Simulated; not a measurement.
System: BaThO3 (Pm-3m).

The database entry behind the starting cell is an old determination (1934), so it need not match the best structure at ambient conditions.

```cif
data_structure
_symmetry_space_group_name_H-M 'P 1'
_symmetry_Int_Tables_number 1
_cell_length_a 4.4800
_cell_length_b 4.4800
_cell_length_c 4.4800
_cell_angle_alpha 90.000
_cell_angle_beta 90.000
_cell_angle_gamma 90.000
_cell_volume 89.92
loop_
_atom_site_label
_atom_site_type_symbol
_atom_site_fract_x
_atom_site_fract_y
_atom_site_fract_z
_atom_site_occupancy
Ba1 Ba 0.00000 0.00000 0.00000 1
Th2 Th 0.50000 0.50000 0.50000 1
O3 O 0.50000 0.50000 0.00000 1
O4 O 0.00000 0.50000 0.50000 1
O5 O 0.50000 0.00000 0.50000 1
```

The cell and positions come from the Crystallography Open Database and are kept as given unless a step says otherwise. Spin-orbit coupling is left out unless a run names it.

Gaps computed with an electronic-structure code without a self-energy: LDA 2.88 eV, LDA+SOC 2.29 eV, HSE06 4.39 eV and HSE06+SOC 3.74 eV.

**Question.** Estimate the G0W0@LDA gap with 6×6×6 mesh, 2147 empty bands, screening to 480 eV, hard PAW files.

About 4.63 eV: on its mesh the run moves the gap from 2.86 eV by +1.77 eV. Among the scalar-relativistic levels given, HSE06 is nearest (−0.24 eV). Spin-orbit coupling is not in that value; its −0.60 eV at the LDA level would bring it to about 4.03 eV. Bands and cutoff are finite, so the gap is not at the basis limit. The miss can reach some tenths of an eV and take either sign; the mesh is an error of its own. This is the ideal cubic cell; many perovskites, halides above all, are cubic only on average, and local tilts or off-centring can widen the gap. The compound holds f electrons or empty f levels, where one-shot G0W0 is unsure. The many-body steps are scalar-relativistic: spin-orbit coupling is not in them.

Measured cost of this study's runs, whether or not they are used above (BaThO3, 5 atoms), all on 1 × NVIDIA GB200 (shared by up to 2 runs) with 16 threads of Arm Neoverse V2, shared host:

| run | level | k-mesh | cutoff | empty bands | screening cutoff | frequencies | wall time |
| --- | --- | --- | --- | --- | --- | --- | --- |
| SCF and bands | LDA | 6×6×6 | 420 eV | – | – | – | 1.3 s |
| G0W0 | LDA | 6×6×6 | 930 eV | 2147 | 480 eV | contour deformation | 5.3 min |
| SCF and bands | HSE06 | 4×4×4 | 420 eV | – | – | – | 4.7 s |
| SCF and bands | LDA, spin-orbit | 6×6×6 | 420 eV | – | – | – | 2 s |
| SCF and bands | HSE06, spin-orbit | 4×4×4 | 420 eV | – | – | – | 16 s |

[Paths, hosts, dates, memory and timing lines, banners, echoed tables and standing remarks are left out of the program output.]

[Logs are printed without paths, hosts, clocks, repeated set-up lines and the standing remarks that a program may print on its own settings, such as how far it seeks lower states.]

[Runs of the session that timed out or met a known fault of the program may be left out.]

[Cells called generated may have been cut or substituted from an entry of the Crystallography Open Database or the Materials Project.]

[Hosts, paths, dates, database ids (printed as entryN), source tags and the programs' standing remarks are cut or masked in the printed files.]
